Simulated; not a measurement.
## SrSnP (P4/nmm): phonon-mediated transition temperature

Aim: the phonon-mediated transition temperature of SrSnP (P4/nmm) at ambient pressure, over a range of μ*. The cell shown first is a relaxed one, from steps not shown here.

Method: DFT PBEsol, scalar-relativistic, plane waves, PAW.

Experimental background.

“Novel Superconducting SrSnP with Strong Sn-P Antibonding Interaction: Is the Sn Atom Single or Mixed Valent?” (2018, arxiv:1808.03828) reports for SrSnP, by magnetic susceptibility, resistivity, heat capacity (single crystals grown from Sn flux): superconducting transition temperature (bulk Tc from susceptibility, resistivity and heat capacity) 2.3 ± 0.1 K.

Report form: the programs' logs are mostly left out.

### Step 1. The cell after earlier relaxation steps

It takes space group P4/nmm (No. 129, tetragonal). The conventional cell has a = 4.318 Å, b = 4.318 Å, c = 8.896 Å, α = 90.00°, β = 90.00°, γ = 90.00°. Nearest to Sr lie 5 P at 3.02 to 3.05 Å. Nearest to Sn lie 1 P at 2.46 Å. P has 1 Sn at 2.46 Å and 5 Sr at 3.02 to 3.05 Å nearest. Farther neighbours are not listed.

### Step 2. Coupling and resistivity: q 2×2×1, k 6×6×3, scattering 12×12×8

The run that gives the couplings also evaluates McMillan's and Allen and Dynes's formulas and, where asked, the Eliashberg equations, over a range of μ*.

The input, input.yaml:

```yaml
crystal:
  lattice:
    - [4.3180752039, 0.0, 0.0]
    - [0.0, 4.3180752039, 0.0]
    - [0.0, 0.0, 8.8959143185]
  atoms:
    - { symbol: Sr, position: [0.0, 0.5, 0.6674736578] }
    - { symbol: Sr, position: [0.5, 0.0, 0.3325263422] }
    - { symbol: Sn, position: [0.5, 0.0, 0.9481382449] }
    - { symbol: Sn, position: [0.0, 0.5, 0.0518617551] }
    - { symbol: P, position: [0.0, 0.5, 0.3283971763] }
    - { symbol: P, position: [0.5, 0.0, 0.6716028237] }
kpoints:
  mp_grid: { grid: [6, 6, 3] }
hamiltonian:
  xc: pbesol
scf:
  occupations: { method: methfessel_paxton, width: 0.2 }
output:
  eigenvalues: true
phonons:
  method: dfpt
  qmesh: [2, 2, 1]
  temperatures: { t_max: 1000, t_step: 50 }
  qpath:
    path:
      - [[0.0, 0.0, 0.0], [0.0, 0.5, 0.0], [0.5, 0.5, 0.0], [0.0, 0.0, 0.0], [0.0, 0.0, 0.5], [0.0, 0.5, 0.5], [0.5, 0.5, 0.5], [0.0, 0.0, 0.5]]
      - [[0.0, 0.5, 0.0], [0.0, 0.5, 0.5]]
    npoints: 6
  electrical_resistivity:
    mesh: [12, 12, 8]
    temperatures: [20.0, 50.0, 80.0, 100.0, 150.0, 200.0, 273.0, 300.0, 400.0, 500.0, 600.0, 800.0]
  superconductivity: { mesh: [12, 12, 8] }
```

On the command line:

```sh
> dft run input.yaml --threads 16 --pin off --max-ram 61440MiB --backend cuda --events-out ev --progress --plain --runs-dir out
```

Elapsed: 29 s, on 1 × NVIDIA GB200 with 16 threads of Arm Neoverse V2, shared host; peak memory 3.7 GiB.

This step gave:

| Quantity | Value |
| --- | --- |
| volume per atom | 27.65 Å³/atom |
| metallic on mesh | yes |
| gap on the k-mesh | 0 eV |
| zero-point energy | 0.1577 eV/cell |
| share of imaginary modes in the plain interpolation between solved wavevectors | 0 |
| highest frequency, solved or plainly interpolated | 344.7 cm⁻¹ |
| Debye temperature (second moment) | 307 K |
| resistivity at 300 K | 63.14 μΩ cm, mean of the axes |
| coupling constant λ | 0.5005 |
| density of states at the Fermi level | 0.8679 states/eV a spin and cell |
| log mean phonon energy ħω_log | 9.17 meV |
| transport coupling constant λ_tr | 0.5714, 0.5714, 0.477 (xx, yy, zz) |
| Drude plasma energy | 4.687, 4.687, 2.031 eV (xx, yy, zz) |
| resistivity times mean free path | 21.75, 21.75, 61.17 × 10⁻¹⁶ Ω m² (xx, yy, zz) |
| second-moment phonon energy ħω₂ | 12.85 meV |

Transition temperatures:

```csv
μ*,McMillan Tc (K),Allen–Dynes Tc (K),isotropic Fermi-surface Tc (K),isotropic full bandwidth Tc (K),anisotropic Fermi-surface Tc (K),anisotropic full bandwidth Tc (K),anisotropic narrow window Tc (K)
0.08,1.72,1.76,1.59,1.63,1.81,1.85,1.85
0.1,1.3,1.33,1.17,1.19,1.38,1.4,1.4
0.12,0.941,0.962,0.835,0.842,1.03,1.03,1.04
0.13,0.785,0.802,0.693,0.696,0.873,0.876,0.88
0.14,0.646,0.659,0.568,0.567,0.737,0.736,0.741
0.16,0.415,0.422,0.366,0.361,0.511,0.505,0.51
0.2,0.127,0.13,0.123,0.116,0.215,0.206,0.211
```

### Step 3. Coupling and resistivity: q 3×3×2, k 9×9×4, scattering 12×12×8

The next rung changes the q mesh, which sets the reach of the force constants and couplings; the k mesh of the density and its response.

input.yaml, as its differences from that of step 2:

```diff
@@ -13,3 +13,3 @@
 kpoints:
-  mp_grid: { grid: [6, 6, 3] }
+  mp_grid: { grid: [9, 9, 4] }
 hamiltonian:
@@ -22,3 +22,3 @@
   method: dfpt
-  qmesh: [2, 2, 1]
+  qmesh: [3, 3, 2]
   temperatures: { t_max: 1000, t_step: 50 }
```

Run time: 67 s. Hardware: 1 × NVIDIA GB200 with 16 threads; peak memory 6.6 GiB; 6.8 min of CPU time.

Numbers from this step:

```yaml
zero_point_energy: 0.1581 eV/cell
highest_frequency_solved_or_plainly_interpolated: 351.6 cm⁻¹
resistivity_at_300_k: 63.47 μΩ cm, mean of the axes
coupling_constant_lambda: 0.5022
density_of_states_at_the_fermi_level: 0.8682 states/eV a spin and cell
log_mean_phonon_energy_omega_log: 9.131 meV
transport_coupling_constant_lambda_tr: 0.5697, 0.5697, 0.482 (xx, yy, zz)
drude_plasma_energy: 4.682, 4.682, 2.032 eV (xx, yy, zz)
resistivity_times_mean_free_path: 21.74, 21.74, 61.19 × 10⁻¹⁶ Ω m² (xx, yy, zz)
second_moment_phonon_energy_omega: 13.05 meV
```

Transition temperatures:

```csv
μ*,McMillan Tc (K),Allen–Dynes Tc (K),isotropic Fermi-surface Tc (K),isotropic full bandwidth Tc (K),anisotropic Fermi-surface Tc (K),anisotropic full bandwidth Tc (K),anisotropic narrow window Tc (K)
0.08,1.73,1.78,1.6,1.63,1.82,1.86,1.86
0.1,1.31,1.34,1.18,1.2,1.39,1.41,1.41
0.12,0.952,0.973,0.839,0.85,1.03,1.04,1.05
0.13,0.795,0.813,0.697,0.703,0.88,0.886,0.89
0.14,0.655,0.669,0.572,0.574,0.744,0.746,0.75
0.16,0.422,0.43,0.37,0.367,0.517,0.513,0.519
0.2,0.131,0.133,0.126,0.12,0.221,0.212,0.218
```

The Eliashberg function α²F has structure finer than the step of the table below, so its rows give means over 1 meV, whole bins alone (the curve runs from 0.178 to 45.5 meV). Peaks (meV: height): α²F 7.7: 0.359, 9.5: 0.257, 12.7: 0.278, 16.2: 0.0762, 25.2: 0.154, 26.9: 0.185, 39.4: 0.210; α²F tr 7.7: 0.430, 10.5: 0.351, 12.7: 0.355, 15.9: 0.086, 25.2: 0.121, 26.9: 0.148, 39.4: 0.204.

Eliashberg function α²F against phonon energy; means over each step:

```csv
phonon energy (meV),α²F,α²F tr
1,1.8e-4,1.3e-5
2,0.00324,7.2e-4
3,0.0126,0.00442
4,0.0440,0.0274
5,0.0999,0.0873
6,0.128,0.115
7,0.213,0.227
8,0.251,0.282
9,0.219,0.262
10,0.245,0.330
11,0.169,0.244
12,0.172,0.219
13,0.200,0.259
14,0.0891,0.0974
15,0.0347,0.0412
16,0.0668,0.0755
17,0.0399,0.0347
18,0.00280,0.00223
19,0,0
20,0,0
21,0,0
22,0,0
23,0,0
24,0.0156,0.0159
25,0.105,0.0801
26,0.120,0.0713
27,0.110,0.0811
28,0.00253,0.00166
29,0,0
30,0,0
31,0,0
32,0,0
33,0,0
34,0,0
35,0,0
36,0,0
37,0,0
38,0.00415,0.00345
39,0.140,0.123
40,0.138,0.160
41,0.0379,0.0495
42,0.0148,0.0178
43,0.00871,0.00766
44,0.00594,0.00337
```

The Eliashberg function α²F has structure finer than the step of the table below, so its rows give means over 2 meV, whole bins alone (the curve runs from 0.178 to 45.5 meV). Peaks (meV: height): α²F 7.7: 0.359, 9.5: 0.257, 12.7: 0.278, 39.4: 0.210; Sr 10.9: 0.0593, 12.7: 0.0861, 13.4: 0.0899, 16.2: 0.0606; Sn 7.7: 0.327, 9.5: 0.209, 12.7: 0.181; P 25.2: 0.137, 26.9: 0.167, 39.4: 0.175.

Eliashberg function α²F against phonon energy; means over each step:

```csv
phonon energy (meV),α²F,Sr,Sn,P
2,0.00385,0.00109,0.00240,3.7e-4
4,0.0494,0.00447,0.0435,0.00147
6,0.134,0.00827,0.123,0.00201
8,0.237,0.0254,0.206,0.00588
10,0.235,0.0470,0.177,0.0107
12,0.178,0.0674,0.101,0.00939
14,0.0934,0.0545,0.0337,0.00527
16,0.0562,0.0427,0.00941,0.00402
18,0.00814,0.00702,7.2e-4,4.2e-4
20,0,0,0,0
22,0,0,0,0
24,0.0258,0.00221,7.6e-5,0.0235
26,0.132,0.0200,4.4e-4,0.111
28,0.0191,0.00186,7.6e-5,0.0172
30,0,0,0,0
32,0,0,0,0
34,0,0,0,0
36,0,0,0,0
38,0.0238,1.6e-4,0.00363,0.0200
40,0.129,6.6e-4,0.0196,0.109
42,0.0169,9.3e-5,0.00248,0.0144
44,0.00603,0,9.6e-4,0.00507
```

Anisotropic full-bandwidth solution, weighted at the Fermi level. Gaps:

```csv
mu*,T (K),mean gap (meV),5 % (meV),95 % (meV),mean Z
0.1,0.353,0.202,0.134,0.261,1.51
0.1,0.706,0.192,0.127,0.248,1.51
0.1,1.06,0.155,0.103,0.199,1.51
0.1,1.27,0.104,0.0694,0.134,1.51
0.13,0.221,0.124,0.0763,0.165,1.51
0.13,0.443,0.118,0.0725,0.157,1.51
0.13,0.664,0.0947,0.0583,0.125,1.51
0.13,0.797,0.0639,0.0394,0.0846,1.51
0.16,0.128,0.0705,0.0393,0.0968,1.51
0.16,0.257,0.0667,0.0372,0.0915,1.51
0.16,0.385,0.0534,0.0299,0.0732,1.51
0.16,0.462,0.036,0.0202,0.0493,1.51
```

The dTc/da2F by phonon energy:

```csv
phonon energy (meV),dTc/da2F (K/meV)
2,4.37
4,2.99
6,2.26
8,1.80
10,1.49
12,1.26
14,1.10
16,0.958
18,0.850
20,0.761
22,0.687
24,0.624
26,0.571
28,0.525
30,0.485
32,0.449
34,0.418
36,0.390
38,0.366
40,0.344
42,0.323
44,0.305
```

Share of the Fermi-level states against lambda of a state:

```csv
lambda of a state,share of the Fermi-level states
0.221,3.0e-4
0.251,0
0.281,5.0e-4
0.312,2.0e-4
0.342,0.0675
0.372,0.0425
0.402,0.163
0.433,0.0022
0.463,0.135
0.493,0.145
0.523,0.0342
0.554,0.0657
0.584,0.186
0.614,0.0348
0.645,0.0913
0.675,0.0183
0.705,0.0066
0.735,2.0e-4
0.766,0.0059
0.796,3.0e-4
0.826,0
0.856,6.0e-4
0.887,0
0.917,0
```

### Step 4. What came out

* meshes: q 3×3×2, k 9×9×4, scattering 12×12×8
* coupling constant λ: 0.502
* log mean phonon energy ħω_log: 9.13 meV
* Allen–Dynes Tc at μ* = 0.1: 1.34 K
* Allen–Dynes Tc at μ* = 0.13: 0.813 K
* anisotropic Eliashberg Tc at μ* = 0.1: 1.41 K
* anisotropic Eliashberg Tc at μ* = 0.13: 0.886 K

In words: In the last run (PBEsol, q 3×3×2, k 9×9×4, scattering 12×12×8), with λ = 0.50 and ħω_log = 9.13 meV, Tc at μ* = 0.13 is 0.80 K by McMillan's formula, 0.81 K by Allen and Dynes's and 0.89 K by the anisotropic Eliashberg equations. Raising μ* from 0.10 to 0.16 lowers the Allen–Dynes value from 1.3 to 0.43 K. The mean gap at a quarter of Tc gives 2Δ/k_B Tc = 3.25, against 3.53 in weak-coupling theory. The gap spreads from 0.076 to 0.17 meV over nine tenths of the Fermi surface. By the run's own test λ is not converged in the fine mesh: it moves by 51 % between the two finest. The run's transport test calls it not converged in the mesh; ρ(300 K) moves by 30 % in the component that moves most. λ of these runs moves by 50 to 51 % between their two finest meshes, and Tc by more, so small gaps between the runs or to the measured value rank nothing. Over the runs, λ takes the values 0.500 and 0.502, in the order shown. μ* is a typed number, phonons are harmonic, and spin fluctuations are left out; at μ* = 0.13 McMillan's formula turns 1 % in λ into about 5.0 % in Tc.

Comparison with the measured values:

```
                                                   quantity  measured  Allen–Dynes, PBEsol, q 2×2×1, fine 12×12×8  Eliashberg, PBEsol, q 2×2×1, fine 12×12×8  Allen–Dynes, PBEsol, q 3×3×2, fine 12×12×8  Eliashberg, PBEsol, q 3×3×2, fine 12×12×8
superconducting transition temperature (μ* = 0.13) (kelvin)       2.3                              0.80 (-65.1 %)                             0.88 (-61.9 %)                              0.81 (-64.7 %)                             0.89 (-61.5 %)
```

Measured values from arxiv:1808.03828 (2018).

Verdict: For the superconducting transition temperature, of the levels listed nearest comes Eliashberg, PBEsol, q 3×3×2, fine 12×12×8 (-61.5 %, a clear miss) and farthest Allen–Dynes, PBEsol, q 2×2×1, fine 12×12×8 (-65.1 %, a clear miss). Limits of convergence are named above.

[Logs are printed without paths, hosts, clocks, repeated set-up lines and the standing remarks that a program may print on its own settings, such as how far it seeks lower states.]

[Hosts, paths, dates, database ids (printed as entryN), source tags and the programs' standing remarks are cut or masked in the printed files.]
